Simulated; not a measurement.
**Angle-resolved view of the (100) face of bcc Ba (6-atom slab)**

How far below the vacuum do the levels of the (100) face of bcc Ba (6-atom slab) lie, and where along the normal do they sit? Spin–orbit coupling is left out of the bands unless a step names it.

Calculated with an electronic-structure code; DFT, PBEsol, plane-wave PAW, default files, scalar-relativistic.

## (1) The structure

The cell holds 6 atoms: 6 Ba. Cell: a = 5.013 Å, b = 5.013 Å, c = 28.532 Å, α = 90.0°, β = 90.0°, γ = 90.0°. It derives from Ba. How the cell was made: stoichiometric; both faces alike. Regions: L1, 1 atom (1 Ba); L2, 1 atom (1 Ba); L3, 1 atom (1 Ba); mid, 1 atom (1 Ba); rest, 2 atoms (2 Ba). Vacuum lies along c.

## (2) Relaxation

Levels and vacuum steps follow bond lengths, so the atoms are relaxed first. 2 atoms are held to stand for the bulk.

input.yaml reads:

```yaml
crystal:
  lattice:
    - [5.013, 0.0, 0.0]
    - [0.0, 5.013, 0.0]
    - [0.0, 0.0, 28.5325]
  atoms:
    - { symbol: Ba, position: [1.0, 1.0, 0.719617979] }
    - { symbol: Ba, position: [0.5, 0.5, 0.631770788] }
    - { symbol: Ba, position: [1.0, 1.0, 0.543923596] }
    - { symbol: Ba, position: [0.5, 0.5, 0.456076404] }
    - { symbol: Ba, position: [1.0, 1.0, 0.368229212] }
    - { symbol: Ba, position: [0.5, 0.5, 0.280382021] }
kpoints:
  mp_grid: { grid: [6, 6, 1] }
scf:
  occupations: { method: fermi_dirac, width: 0.05 }
  n_extra_bands: 8
hamiltonian:
  xc: pbesol
  pseudopotentials: { kind: paw }
output:
  forces: true
  write_potential: true
  volumetric_format: []
relax:
  f_tol: 0.03
  max_steps: 45
  constraints: [{ sites: [2, 3] }]
```

Command:

```
$ dft run input.yaml --threads 4 --pin off --max-ram 10240MiB --backend cpu --events-out ev --progress --plain --runs-dir out
```

Then come: layer-resolved bands, DOS and potential; other settings: basis.ecutwfc = "400 eV". Settings of the main run: cutoff 420 eV, 8×8×1 k-mesh, Fermi-Dirac occupations, smearing width 0.05 eV, photon energies (21.2, 40.8, 400, 1486.7, 9251.7) eV, gaussian fwhm 0.3 eV, lorentzian fwhm at zero 0.05 eV, sample temperature 300 K, light linear, emission gaussian fwhm 0.8 eV, DOS method Gaussian, spectral half width 0.15 eV, supercell matrix ([1, 0, 0], [0, 1, 0], [0, 0, 1]), primitive lattice ([5.013, 0.0, 0.0], [0.0, 5.013, 0.0], [0.0, 0.0, 28.5325]) Å, paw.

Before running: what should come out for the work function and states held at the top?

The Fermi level of the (100) face of bcc Ba (6-atom slab) lies 2.41 eV below the vacuum. 5 levels of weight over 0.3 between −3.0 and 2.6 eV at the labelled points keep to the outer layers (over 36 % in the top region, under 6 % in the middle), as surface states do (in so thin a slab a quantum-well level with a node in the middle can look the same); of these the nearest to the zero is at -0.68 eV (X). At 21.2 eV the valence spectrum has its highest listed peak within 10.8 eV at 0.2 eV (Ba 5d*).

```
work function          : 2.41 eV
states held at the top : -0.68 eV at X (49 % on each face); 0.76 eV at Γ (44 % on each face); 0.82 eV at Γ (44 % on each face); 1.62 eV at M (48 % on each face)
```

At 1486.7 eV the valence spectrum has its highest listed peak within 13 eV at 0.2 eV (Ba 5d*), and the deeper Ba 5p line at 13.8 eV is higher still (without the spin–orbit splitting that a measurement shows). The shell named is the one with most of the intensity, cross sections included, not always the one with most states there. In the main run, from 1486.7 eV towards hard X-rays the Ba 5s share grows by 15 points, as its cross section falls more slowly with photon energy than those of the shells it gains on. Small or evenly spaced maxima in the DOS and spectra can be ripples of the k-mesh or the slab's few quantum-well levels. Spin–orbit coupling is left out, which matters for the heavy atoms here. The slab's own atoms span 11.9 Å, so bulk bands appear as a few quantum-well levels, and states of the two faces can mix.

Run times and hardware (PBEsol, Ba, 6 atoms), all on 4 threads of Intel Xeon 6975P-C (Granite Rapids), shared host:

| run | k-mesh | cutoff | wall time |
| --- | --- | --- | --- |
| relaxation of atoms | 6×6×1 | 420 eV | 14 s |
| SCF, states at listed k-points, fields at the nuclei and DOS | 8×8×1 | 420 eV | 19 s |
| SCF and DOS (altered settings) | 8×8×1 | 400 eV | 5.5 s |

[Logs are printed without paths, hosts, clocks, repeated set-up lines and the standing remarks that a program may print on its own settings, such as how far it seeks lower states.]

[Hosts, paths, dates, database ids (printed as entryN), source tags and the programs' standing remarks are cut or masked in the printed files.]

[Maps of the electrostatic potential energy from the program leave out the sawtooth potential of an applied field or a dipole correction, so their vacuum need not be flat; work functions include it.]
